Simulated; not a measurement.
# The vacancy V_Br (site 2) in Li6MgBr8 (Fm-3m) at charge 0

How does the lattice of Li6MgBr8 (Fm-3m) respond to V_Br (site 2) at charge 0, and which states lie at the filling edge? The model is a cell of 60 host atoms with 1 Br taken out.

Method: plane-wave PAW DFT, r2SCAN; relaxation and single points of a defect supercell.

### 1. Set-up

The cell holds 59 atoms: 24 Li, 4 Mg and 31 Br. Its edges and angles: a = 10.980 Å, b = 10.980 Å, c = 10.980 Å, α = 90.0°, β = 90.0°, γ = 90.0°. It derives from Li6MgBr8 (space group Fm-3m). Nearest the centre at fractional (0.250, 0.250, 0.750): Li2 at 2.74 Å, Li7 at 2.74 Å, Li13 at 2.74 Å, Li9 at 2.74 Å, Li21 at 2.74 Å, Li17 at 2.74 Å, Br54 at 3.88 Å, Br53 at 3.88 Å.

The host's dielectric constants go in as inputs: 3.52 for the electrons alone, 11.03 with the ions, from a response run on this crystal (DFPT, PBEsol) at that run's own cell.

The cell's shortest repeat is 11.0 Å.

The run is spin-polarised, with the moment locked to 1 μB.

### 2. Relaxation, r2SCAN

Random displacements of about 0.08 Å break the site symmetry at the start, so that the relaxation can reach a distorted minimum if there is one. Forces are taken at the zone centre alone. The electron count is odd, so at least one spin is unpaired; this run locks the moment at 1 μB.

The input, q0_M1.relax_smeared/input.yaml:

```yaml
crystal:
  lattice:
    - [10.97961234, 0.0, 0.0]
    - [0.0, 10.97961234, 0.0]
    - [0.0, 0.0, 10.97961234]
  atoms:
    - { symbol: Li, position: [0.25, 0.0, 0.25] }
    - { symbol: Li, position: [0.25, 0.5, 0.75] }
    - { symbol: Li, position: [0.75, 0.0, 0.75] }
    - { symbol: Li, position: [0.75, 0.5, 0.25] }
    - { symbol: Li, position: [0.0, 0.25, 0.25] }
    - { symbol: Li, position: [0.0, 0.75, 0.75] }
    - { symbol: Li, position: [0.5, 0.25, 0.75] }
    - { symbol: Li, position: [0.5, 0.75, 0.25] }
    - { symbol: Li, position: [0.0, 0.25, 0.75] }
    - { symbol: Li, position: [0.0, 0.75, 0.25] }
    - { symbol: Li, position: [0.5, 0.25, 0.25] }
    - { symbol: Li, position: [0.5, 0.75, 0.75] }
    - { symbol: Li, position: [0.25, 0.0, 0.75] }
    - { symbol: Li, position: [0.25, 0.5, 0.25] }
    - { symbol: Li, position: [0.75, 0.0, 0.25] }
    - { symbol: Li, position: [0.75, 0.5, 0.75] }
    - { symbol: Li, position: [0.25, 0.25, 0.0] }
    - { symbol: Li, position: [0.25, 0.75, 0.5] }
    - { symbol: Li, position: [0.75, 0.25, 0.5] }
    - { symbol: Li, position: [0.75, 0.75, 0.0] }
    - { symbol: Li, position: [0.25, 0.25, 0.5] }
    - { symbol: Li, position: [0.25, 0.75, 0.0] }
    - { symbol: Li, position: [0.75, 0.25, 0.0] }
    - { symbol: Li, position: [0.75, 0.75, 0.5] }
    - { symbol: Mg, position: [0.0, 0.0, 0.0] }
    - { symbol: Mg, position: [0.0, 0.5, 0.5] }
    - { symbol: Mg, position: [0.5, 0.0, 0.5] }
    - { symbol: Mg, position: [0.5, 0.5, 0.0] }
    - { symbol: Br, position: [0.25, 0.25, 0.25] }
    - { symbol: Br, position: [0.25, 0.75, 0.75] }
    - { symbol: Br, position: [0.75, 0.25, 0.75] }
    - { symbol: Br, position: [0.75, 0.75, 0.25] }
    - { symbol: Br, position: [0.25, 0.25, 0.75] }
    - { symbol: Br, position: [0.25, 0.75, 0.25] }
    - { symbol: Br, position: [0.75, 0.25, 0.25] }
    - { symbol: Br, position: [0.75, 0.75, 0.75] }
    - { symbol: Br, position: [0.0, 0.24328835, 0.0] }
    - { symbol: Br, position: [0.0, 0.74328835, 0.5] }
    - { symbol: Br, position: [0.5, 0.24328835, 0.5] }
    - { symbol: Br, position: [0.5, 0.74328835, 0.0] }
    - { symbol: Br, position: [0.25671165, 0.0, 0.5] }
    - { symbol: Br, position: [0.25671165, 0.5, 0.0] }
    - { symbol: Br, position: [0.75671165, 0.0, 0.0] }
    - { symbol: Br, position: [0.75671165, 0.5, 0.5] }
    - { symbol: Br, position: [0.24328835, 0.0, 0.0] }
    - { symbol: Br, position: [0.24328835, 0.5, 0.5] }
    - { symbol: Br, position: [0.74328835, 0.0, 0.5] }
    - { symbol: Br, position: [0.74328835, 0.5, 0.0] }
    - { symbol: Br, position: [0.0, 0.0, 0.75671165] }
    - { symbol: Br, position: [0.0, 0.5, 0.25671165] }
    - { symbol: Br, position: [0.5, 0.0, 0.25671165] }
    - { symbol: Br, position: [0.5, 0.5, 0.75671165] }
    - { symbol: Br, position: [0.0, 0.0, 0.24328835] }
    - { symbol: Br, position: [0.0, 0.5, 0.74328835] }
    - { symbol: Br, position: [0.5, 0.0, 0.74328835] }
    - { symbol: Br, position: [0.5, 0.5, 0.24328835] }
    - { symbol: Br, position: [0.0, 0.25671165, 0.5] }
    - { symbol: Br, position: [0.0, 0.75671165, 0.0] }
    - { symbol: Br, position: [0.5, 0.25671165, 0.0] }
    - { symbol: Br, position: [0.5, 0.75671165, 0.5] }
  supercell: [1, 1, 1]
  defects: [{ vacancy: 32 }]
basis:
  ecutwfc: 500
  xc_grid: 2
hamiltonian:
  xc: r2scan
kpoints:
  mp_grid: { grid: [1, 1, 1] }
magnetization:
  spin_polarized: true
  initial_magnetization: 1
  spin_locking: { lock_magnetization: hard }
scf:
  occupations: { method: fermi_dirac, width: 0.01 }
  max_iter: 80
output:
  forces: true
  charged_corrections: { epsilon: 3.52, static_epsilon: 11.03 }
relax:
  f_tol: 0.01
  max_steps: 80
  random_displacement: { amplitude: 0.08, seed: 7 }
checkpoint:
  write: "../q0_M1.relax_smeared.run"
  compress: false
  write_wavefunctions: true
  write_every: 100000
```

Launch:

```sh
> dft run input.yaml --threads 4 --pin off --max-ram 7536MiB --backend cpu --events-out ev --progress --plain --runs-dir out
```

Numbers of over 12 decimals in the logs are rounded to 6 here.

The program printed:

```text
[... repeated set-up lines and file paths are left out, and long positions are rounded to six places ...]
Warning: This run holds its total moment fixed (magnetization.spin_locking.lock_magnetization: hard) and mixes its density by anderson or broyden (scf.mixing.algorithm, typed or taken by auto). [...]
Engine: dft, x86_64-unknown-linux-gnu
Pseudopotentials: kind: paw
Pseudopotential: Li, paw, valence charge 3, recommended cutoff 500 eV (meta_gga), Li.paw
Pseudopotential: Mg, paw, valence charge 10, recommended cutoff 500 eV (meta_gga), Mg.paw
Pseudopotential: Br, paw, valence charge 7, recommended cutoff 500 eV (meta_gga), Br.paw
Functional definition: r2SCAN
  parameter k0 = 0.174
  parameter k1 = 0.065
  parameter a1 = 4.9479
  exchange = r2scan_x(k0 = k0, k1 = k1, a1 = a1)
  correlation = r2scan_c
Crystal: 59 atoms, lattice volume = 1323.613 Å³
Basis set: ecut = 500 eV, 33401 PW (Γ), exchange–correlation on 162×162×162 points (8 copies of the dense FFT grid, shifted against one another)
Bands: 224, of which v1, the nominal top of the filled ones, is band 165 counted from 1 (164 counted from 0)
Symmetry: 1 space group operations
k-points: 1
Non-local potential: Li, projectors of the file, l = 0: 3, l = 1: 2, l = 2: 1
Non-local potential: Mg, projectors of the file, l = 0: 3, l = 1: 2, l = 2: 1
Non-local potential: Br, projectors of the file, l = 0: 2, l = 1: 2, l = 2: 2
PAW form: soft (Blöchl's): semilocal exchange-correlation on the pseudo side does not see the compensation charge
PAW frozen core: Mg, regenerated for the run's functional (the file was generated under x = pbe(κ = 0.804, μ = 0.219515), c = pbe(β = 0.066725))
PAW frozen core: Br, regenerated for the run's functional (the file was generated under x = pbe(κ = 0.804, μ = 0.219515), c = pbe(β = 0.066725))
PAW one-centre angular grid: Li, 302 points (default); XC on 327 of its mesh's 2665 points in the sphere
PAW one-centre angular grid: Mg, 302 points (default); XC on 224 Gauss nodes
PAW one-centre angular grid: Br, 302 points (default); XC on 160 Gauss nodes
Initial density: superposition of atomic densities (chi_scale 0.1, normalization cell, long waves kept (reshape's long-wave potential 0.18 eV rms))
Starting moments: Σ|m| = 1 μB on 59 of 59 sites
Initial wavefunctions: pseudopotential atomic-orbital guess
Functional: x = r2scan, c = r2scan; τ floored in thin density (d = 2e-4 eV/Å³)
SCF iter   1: F=—  HF=-99307.109320 eV  |F-HF|=—  |Δ(HF+E_count)|=         —  Δρ=1.89e-2 (↑1.73e-2 ↓1.89e-2)  dr2=1.89e1  dr2_τ=2.00e-2  dr2_m=3.86e-2  M=1.000 μB ∫|m|=1.008 μB  β_m=1.20  ethr=3.10e-3  ⟨swp⟩=7.0  Hψ=2034  notcnv=0  defer=89
preconditioner: auto → Resta (q_TF=auto, 2.163 Å⁻¹)  ε∞=3.2  [insulator: Δε(μ)=1.118 eV  Ē_g=9.313 eV  σ=0.010 eV  W_gap=1.00  n_scr=250 (ndim 8)  ℏωp=14.0 eV  f_vac=0.003  D(μ)=0.00/eV (n_scr^D=0)  ε∞_Penn≈3.2]
spin=Collinear: Resta preconditioning applied to the charge; magnetization (m = ρ↑ − ρ↓) channel mixes plain (no charge-response kernel on spin).
SCF iter   2: F=—  HF=-99307.219803 eV  |F-HF|=—  |Δ(HF+E_count)|=   1.10e-1  Δρ=1.22e-2 (↑1.22e-2 ↓1.18e-2)  dr2=8.03e0  dr2_τ=2.92e-2  dr2_m=1.02e-3  M=1.000 μB ∫|m|=1.078 μB  β_m=1.20  ethr=3.10e-3  ⟨swp⟩=3.0  Hψ=813  notcnv=0  defer=105  κ⁻¹=1.0e0(r=1)
SCF iter   3: F=—  HF=-99306.046424 eV  |F-HF|=—  |Δ(HF+E_count)|=    1.17e0  Δρ=3.72e-3 (↑2.99e-3 ↓3.72e-3)  dr2=6.68e-1  dr2_τ=8.77e-3  dr2_m=4.16e-3  M=1.000 μB ∫|m|=1.057 μB  β_m=1.20  ethr=2.44e-3  ⟨swp⟩=4.5  Hψ=800  notcnv=0  defer=101  κ⁻¹=1.7e-2(r=2)
SCF iter   4: F=—  HF=-99306.207790 eV  |F-HF|=—  |Δ(HF+E_count)|=   1.61e-1  Δρ=1.89e-3 (↑1.89e-3 ↓1.58e-3)  dr2=2.16e-1  dr2_τ=1.08e-3  dr2_m=2.34e-3  M=1.000 μB ∫|m|=1.048 μB  β_m=1.20  ethr=2.03e-4  ⟨swp⟩=3.5  Hψ=709  notcnv=0  defer=104  κ⁻¹=9.3e-3(r=3)
SCF iter   5: F=—  HF=-99306.246804 eV  |F-HF|=—  |Δ(HF+E_count)|=   3.90e-2  Δρ=5.71e-4 (↑5.71e-4 ↓4.70e-4)  dr2=1.90e-2  dr2_τ=1.14e-4  dr2_m=3.98e-4  M=1.000 μB ∫|m|=1.039 μB  β_m=1.20  ethr=6.57e-5  ⟨swp⟩=3.0  Hψ=780  notcnv=0  defer=104  κ⁻¹=2.0e-3(r=4)
SCF iter   6: F=—  HF=-99306.251513 eV  |F-HF|=—  |Δ(HF+E_count)|=   4.71e-3  Δρ=3.81e-4 (↑3.55e-4 ↓3.81e-4)  dr2=8.28e-3  dr2_τ=8.89e-5  dr2_m=8.89e-6  M=1.000 μB ∫|m|=1.037 μB  β_m=1.20  ethr=5.78e-6  ⟨swp⟩=4.0  Hψ=701  notcnv=0  defer=104  κ⁻¹=1.3e-4(r=5)
SCF iter   7: F=—  HF=-99306.254007 eV  |F-HF|=—  |Δ(HF+E_count)|=   2.49e-3  Δρ=1.29e-4 (↑1.29e-4 ↓1.07e-4)  dr2=1.06e-3  dr2_τ=7.90e-6  dr2_m=1.98e-5  M=1.000 μB ∫|m|=1.042 μB  β_m=1.20  ethr=2.52e-6  ⟨swp⟩=3.5  Hψ=632  notcnv=0  defer=104  κ⁻¹=4.6e-5(r=6)
SCF iter   8: F=—  HF=-99306.256151 eV  |F-HF|=—  |Δ(HF+E_count)|=   2.14e-3  Δρ=5.80e-5 (↑5.80e-5 ↓5.57e-5)  dr2=1.67e-4  dr2_τ=1.77e-6  dr2_m=7.72e-7  M=1.000 μB ∫|m|=1.039 μB  β_m=1.20  ethr=3.22e-7  ⟨swp⟩=2.5  Hψ=793  notcnv=0  defer=104  κ⁻¹=8.3e-6(r=7)
SCF iter   9: F=—  HF=-99306.256221 eV  |F-HF|=—  |Δ(HF+E_count)|=   7.06e-5  Δρ=3.64e-5 (↑3.43e-5 ↓3.64e-5)  dr2=6.21e-5  dr2_τ=5.56e-7  dr2_m=4.38e-7  M=1.000 μB ∫|m|=1.039 μB  β_m=1.20  ethr=5.06e-8  ⟨swp⟩=2.0  Hψ=524  notcnv=0  defer=104  κ⁻¹=2.3e-6(r=8)
SCF iter  10: F=—  HF=-99306.256265 eV  |F-HF|=—  |Δ(HF+E_count)|=   4.36e-5  Δρ=9.08e-6 (↑8.51e-6 ↓9.08e-6)  dr2=4.53e-6  dr2_τ=5.37e-8  dr2_m=1.58e-7  M=1.000 μB ∫|m|=1.039 μB  β_m=1.20  ethr=1.89e-8  ⟨swp⟩=2.0  Hψ=533  notcnv=0  defer=104  κ⁻¹=4.9e-7(r=8)
SCF iter  11: F=—  HF=-99306.256264 eV  |F-HF|=—  |Δ(HF+E_count)|=   7.98e-7  Δρ=6.13e-6 (↑6.13e-6 ↓5.80e-6)  dr2=1.73e-6  dr2_τ=2.27e-8  dr2_m=1.15e-8  M=1.000 μB ∫|m|=1.039 μB  β_m=1.20  ethr=7.60e-10  ⟨swp⟩=3.5  Hψ=1115  notcnv=0  κ⁻¹=1.9e-6(r=8)
SCF iter  12: F=-99306.256266 eV  HF=-99306.256266 eV  |F-HF|=1.25e-7  |Δ(HF+E_count)|=   1.51e-6  Δρ=2.55e-6 (↑2.33e-6 ↓2.55e-6)  dr2=2.62e-7  dr2_τ=3.48e-9  dr2_m=4.63e-9  M=1.000 μB ∫|m|=1.039 μB  ethr=5.25e-10  ⟨swp⟩=3.5  Hψ=1024  notcnv=0
SCF 1 converged in 12 iterations: F = -99306.256266 eV  dr2 = 2.62e-7
  greatest PAW one-centre occupation: 1.000 electrons in one spin orbital (limit 2), on the Mg atom at site 27 (counted from 0), in its partial waves of l = 0
relax step   1: F+E_penalty+E_count = -99306.25626585 eV  Δ(F+E_penalty+E_count) = +0.000e0 eV  max|allowed force component| = 5.271e-1 eV/Å  Δτ_max = 0.0000 Å  (12 SCF iters, dr2 threshold 2.50e-6 eV, accepted)
[... the SCF cycles and remarks between the steps are left out from here to the last step ...]
relax step   2: F+E_penalty+E_count = -99306.50606980 eV  Δ(F+E_penalty+E_count) = -2.498e-1 eV  max|allowed force component| = 3.499e-1 eV/Å  Δτ_max = 0.1990 Å  (9 SCF iters, dr2 threshold 1.74e-5 eV, accepted)
relax step   3: F+E_penalty+E_count = -99306.74791165 eV  Δ(F+E_penalty+E_count) = -2.418e-1 eV  max|allowed force component| = 1.397e-2 eV/Å  Δτ_max = 0.1147 Å  (8 SCF iters, dr2 threshold 7.65e-6 eV, accepted)
relax step   4: F+E_penalty+E_count = -99306.74791200 eV  Δ(F+E_penalty+E_count) = -3.465e-7 eV  max|allowed force component| = 1.398e-2 eV/Å  Δτ_max = 0.0000 Å  (5 SCF iters, accepted)
SCF iter   1: F=—  HF=-99306.745599 eV  |F-HF|=—  |Δ(HF+E_count)|=         —  Δρ=3.33e-4 (↑2.88e-4 ↓3.33e-4)  dr2=3.26e-3  dr2_τ=1.35e-3  dr2_m=1.16e-5  M=1.000 μB ∫|m|=1.039 μB  β_m=1.20  ethr=8.14e-6  ⟨swp⟩=6.5  Hψ=1240  notcnv=0  defer=108
SCF iter   2: F=—  HF=-99306.747364 eV  |F-HF|=—  |Δ(HF+E_count)|=   1.77e-3  Δρ=2.20e-4 (↑2.20e-4 ↓2.18e-4)  dr2=1.59e-3  dr2_τ=3.83e-5  dr2_m=1.01e-7  M=1.000 μB ∫|m|=1.039 μB  β_m=1.20  ethr=9.90e-7  ⟨swp⟩=2.0  Hψ=828  notcnv=0  defer=108  κ⁻¹=1.0e0(r=1)
SCF iter   3: F=—  HF=-99306.747684 eV  |F-HF|=—  |Δ(HF+E_count)|=   3.20e-4  Δρ=9.81e-5 (↑9.58e-5 ↓9.81e-5)  dr2=3.22e-4  dr2_τ=5.69e-6  dr2_m=1.60e-7  M=1.000 μB ∫|m|=1.039 μB  β_m=1.20  ethr=4.85e-7  ⟨swp⟩=2.0  Hψ=641  notcnv=0  defer=108  κ⁻¹=2.2e-1(r=2)
SCF iter   4: F=—  HF=-99306.747813 eV  |F-HF|=—  |Δ(HF+E_count)|=   1.29e-4  Δρ=2.21e-5 (↑2.12e-5 ↓2.21e-5)  dr2=2.56e-5  dr2_τ=4.82e-8  dr2_m=3.20e-8  M=1.000 μB ∫|m|=1.039 μB  β_m=1.20  ethr=9.78e-8  ⟨swp⟩=2.0  Hψ=670  notcnv=0  defer=108  κ⁻¹=2.5e-3(r=3)
SCF iter   5: F=—  HF=-99306.749380 eV  |F-HF|=—  |Δ(HF+E_count)|=   1.57e-3  Δρ=9.31e-6 (↑9.31e-6 ↓7.01e-6)  dr2=2.88e-6  dr2_τ=2.58e-8  dr2_m=9.32e-8  M=1.000 μB ∫|m|=1.039 μB  β_m=1.20  ethr=7.79e-9  ⟨swp⟩=2.0  Hψ=595  notcnv=0  defer=108  κ⁻¹=7.7e-4(r=4)
SCF iter   6: F=—  HF=-99306.749381 eV  |F-HF|=—  |Δ(HF+E_count)|=   5.72e-7  Δρ=4.68e-6 (↑4.10e-6 ↓4.68e-6)  dr2=7.09e-7  dr2_τ=1.76e-8  dr2_m=9.54e-9  M=1.000 μB ∫|m|=1.039 μB  β_m=1.20  ethr=8.76e-10  ⟨swp⟩=2.0  Hψ=585  notcnv=0  defer=108  κ⁻¹=2.4e-4(r=5)
SCF iter   7: F=—  HF=-99306.749381 eV  |F-HF|=—  |Δ(HF+E_count)|=   3.04e-7  Δρ=2.56e-6 (↑2.56e-6 ↓2.48e-6)  dr2=2.29e-7  dr2_τ=7.08e-9  dr2_m=1.34e-9  M=1.000 μB ∫|m|=1.039 μB  β_m=1.20  ethr=2.15e-10  ⟨swp⟩=2.0  Hψ=534  notcnv=0  defer=108  κ⁻¹=4.5e-5(r=6)
SCF iter   8: F=—  HF=-99306.749381 eV  |F-HF|=—  |Δ(HF+E_count)|=   2.13e-7  Δρ=8.85e-7 (↑8.85e-7 ↓7.57e-7)  dr2=2.22e-8  dr2_τ=3.26e-10  dr2_m=4.94e-10  M=1.000 μB ∫|m|=1.039 μB  β_m=1.20  ethr=3.04e-11  ⟨swp⟩=3.5  Hψ=1114  notcnv=0  κ⁻¹=8.9e-6(r=7)
SCF iter   9: F=-99306.749381 eV  HF=-99306.749381 eV  |F-HF|=4.07e-9  |Δ(HF+E_count)|=   2.29e-8  Δρ=4.80e-7 (↑4.21e-7 ↓4.80e-7)  dr2=5.38e-9  dr2_τ=4.11e-11  dr2_m=5.56e-11  M=1.000 μB ∫|m|=1.039 μB  ethr=6.75e-12  ⟨swp⟩=3.0  Hψ=875  notcnv=0
SCF 5 converged in 9 iterations: F = -99306.749381 eV  dr2 = 5.38e-9
relax step   5: F+E_penalty+E_count = -99306.74938107 eV  Δ(F+E_penalty+E_count) = -1.469e-3 eV  max|allowed force component| = 3.677e-3 eV/Å  Δτ_max = 0.0177 Å  (9 SCF iters, accepted)
NSCF: frozen V_eff on 1 k-points
the band table was solved once a step of the walk had ended and its energy, with any forces and stress, was formed, with the checks that follow a solve (2406 applications of the Hamiltonian). They found nothing against the state; [...]
iter 1 solved again at ethr=1.77e-12 eV; its pass at ethr=3.10e-3 eV (dr2=5.81e-9 eV) is discarded
SCF iter   1: F=—  HF=-99306.749381 eV  |F-HF|=—  |Δ(HF+E_count)|=         —  Δρ=4.80e-7 (↑4.21e-7 ↓4.80e-7)  dr2=5.38e-9  dr2_τ=4.15e-11  dr2_m=5.53e-11  M=1.000 μB ∫|m|=1.039 μB  β_m=1.20  ethr=1.77e-12  ⟨swp⟩=2.0  Hψ=1512  notcnv=0
SCF iter   2: F=-99306.749381 eV  HF=-99306.749381 eV  |F-HF|=2.68e-9  |Δ(HF+E_count)|=   1.94e-9  Δρ=3.36e-7 (↑3.36e-7 ↓3.22e-7)  dr2=3.08e-9  dr2_τ=2.27e-11  dr2_m=2.14e-12  M=1.000 μB ∫|m|=1.039 μB  ethr=1.64e-12  ⟨swp⟩=2.0  Hψ=779  notcnv=0
SCF 6 converged in 2 iterations: F = -99306.749381 eV  dr2 = 3.08e-9
NSCF: frozen V_eff on 1 k-points
the band table was solved once a step of the walk had ended and its energy, with any forces and stress, was formed, with the checks that follow a solve (1724 applications of the Hamiltonian). They found nothing against the state; [...]
SCF converged after 2 iterations
Stability not checked: this state was not tested for a lower state beside it, because the mixer in use, unlike msr1, does not test its closes by its own steps (another_mixer; see scf.mixing.algorithm and scf.lower_state_search)
Magnetization: 1.0000 μB (165.0000 up, 164.0000 down)
Absolute magnetization: 1.0392 μB (∫|ρ↑−ρ↓|, with the PAW one-centre terms)
Spin contamination: 0.0009 ħ² per cell (⟨S²⟩ above its minimum at these occupations)
Per-site moments (μB) at R_I (Å): [(0.00161141, 1.127381), (0.022112, 1.125011), (0.00161319, 1.127416), [... 56 left out ...]
Free energy (F): -99306.749381 eV
Harris-Foulkes:  -99306.749381 eV  (|F-HF|=2.68e-9)
Internal energy: -99306.749381 eV  (E = F + TS)
E sigma→0 (E₀):  -99306.749381 eV
Fermi energy:    5.909470 (↑ 6.281375, ↓ 4.010028) eV
--- Per-component energies (eV) ---
  E_band       = -4384.570523
  E_kinetic    = 5004.577375
  E_local      = -17696.038962  (includes V_loc(G=0)·N_el)
  E_nonlocal   = 1754.491987
  E_hartree    = 5667.176273
  E_xc         = -8162.341515
  E_vxc        = -4103.988045  (∫ρ·V_xc dr)
  E_paw        = -72085.966414  (= ΣΔE_a)
  E_vpaw       = -890.143699  (= ΣTr[D̂ρ^β])
  E_aug_tail   = -0.002301  (compensation charges beyond the density's cutoff)
  E_vtau       = 212.180723  (kinetic-family band-sum trace: ∫τ·v_τ [+ j·A + Jᵃ·Aᵃ] dr)
  E_ewald      = -13783.636987
  E_core_change = -5.008838  (= ΣΔE_core)
  E_smearing   = -0.000000  (= −TS)
  E_closure    = 0.000000  (closes the sum)
  Σ components = -99306.749381   (vs F -99306.749381, Δ=0.00e0)
--- Forces (eV/Å), atoms counted from 1 ---
  atom   1  Li     0.00129803    -0.00067934    -0.00067898
  atom   2  Li     0.00015069     0.00070360    -0.00063766
  [... 4 atoms left out ...]
  atom   7  Li    -0.00271605    -0.00084504    -0.00001180
  [... 1 atom left out ...]
  atom   9  Li    -0.00046569    -0.00064955    -0.00106304
  [... 3 atoms left out ...]
  atom  13  Li     0.00156592     0.00247054    -0.00042409
  [... 3 atoms left out ...]
  atom  17  Li     0.00098166    -0.00086590    -0.00200203
  [... 3 atoms left out ...]
  atom  21  Li     0.00030668    -0.00067684     0.00315664
  [... 22 atoms left out ...]
  atom  44  Br    -0.00080727    -0.00106759     0.00105104
  [... 6 atoms left out ...]
  atom  51  Br     0.00056852     0.00026121     0.00018834
  [... 1 atom left out ...]
  atom  53  Br     0.00031077    -0.00044302    -0.00025224
  atom  54  Br     0.00252169    -0.00098141    -0.00087748
  [... 5 atoms left out ...]
  max |Σ_I F_I| component: 2.80e-2 eV/Å
--- Band table (eV) ---
  k-point 0 ↑: bands = ["-75.3967", "-75.3963", "-75.3963", "-75.3949", [... 216 left out ...] "11.0215", "11.0217", "11.1720", "11.1721"]
  k-point 0 ↓: bands = ["-75.3967", "-75.3963", "-75.3963", "-75.3949", [... 216 left out ...] "11.0262", "11.0264", "11.1773", "11.1774"]
--- Relaxed structure (5 steps of the walk, 5 accepted, 0 SCFs on fresh bases) ---
  F+E_penalty+E_count = -99306.74938107 eV   max|allowed force component| = 3.677e-3 eV/Å
  atoms:
    - { symbol: Li, position: [0.250428, 0.000119, 0.249821] }
    - { symbol: Li, position: [0.250678, 0.495848, 0.749708] }
    [... 4 atoms left out ...]
    - { symbol: Li, position: [0.498277, 0.248955, 0.749594] }
    [... 1 atom left out ...]
    - { symbol: Li, position: [0.003642, 0.248943, 0.749638] }
    [... 3 atoms left out ...]
    - { symbol: Li, position: [0.250473, 0.001320, 0.749657] }
    [... 3 atoms left out ...]
    - { symbol: Li, position: [0.250634, 0.248937, -0.002862] }
    [... 3 atoms left out ...]
    - { symbol: Li, position: [0.250694, 0.248942, 0.502036] }
    [... 22 atoms left out ...]
    - { symbol: Br, position: [0.244517, 0.000637, -0.002021] }
    [... 6 atoms left out ...]
    - { symbol: Br, position: [0.498995, 0.497345, 0.755800] }
    [... 1 atom left out ...]
    - { symbol: Br, position: [0.002226, 0.497357, 0.743461] }
    - { symbol: Br, position: [0.498888, 0.000624, 0.743567] }
    [... 5 atoms left out ...]
```

Run time: 60 s. Hardware: 4 threads of AMD EPYC 9R45, shared host; peak memory 2.8 GiB; 3.9 min of CPU time.

Relaxation path:

```tsv
step	energy less that of the first step (eV)	largest force component (eV/Å)
1	0.0000	0.5271
2	-0.2498	0.3499
3	-0.4916	0.0140
4	-0.4916	0.0140
5	-0.4931	0.0037
```

The atoms that moved most (Å, from the sites as typed, ahead of the random displacement, the mean shift of all atoms taken out):

```tsv
atom	dx	dy	dz	length
Li2	0.001	-0.034	0.001	0.035
Li9	0.033	-0.001	0.000	0.033
Li17	0.000	-0.001	-0.028	0.028
Br40	-0.006	0.018	0.019	0.027
Br58	-0.018	-0.007	-0.019	0.027
Br38	-0.018	0.006	0.019	0.027
Br54	-0.019	0.018	0.007	0.027
Br44	0.007	0.018	-0.018	0.027
```

The largest force component ends at 0.0037 eV/Å, within the tolerance of 0.01 eV/Å. The energy fell by 0.49 eV, counted from the randomly displaced start.

Neighbours of the ideal centre at the end:

```tsv
atom	distance (Å)
Li2	2.699
Li9	2.705
Li17	2.714
Li21	2.723
Li7	2.726
Li13	2.730
Br53	3.845
Br41	3.847
Br36	3.850
Br45	3.852
Br51	3.854
Br56	3.855
Br58	3.858
Br48	3.861
Br44	3.862
Br38	3.864
```

[end of part 1 of 2]

[Logs are printed without paths, hosts, clocks, repeated set-up lines and the standing remarks that a program may print on its own settings, such as how far it seeks lower states.]

[Hosts, paths, dates, database ids (printed as entryN), source tags and the programs' standing remarks are cut or masked in the printed files.]

[A defect's name tells the site on which it was built; relaxed atoms can leave that site.]

[For some hosts the program warned that the k-mesh of the response run may be too coarse for force constants and the static dielectric constant; such warnings are not shown here.]
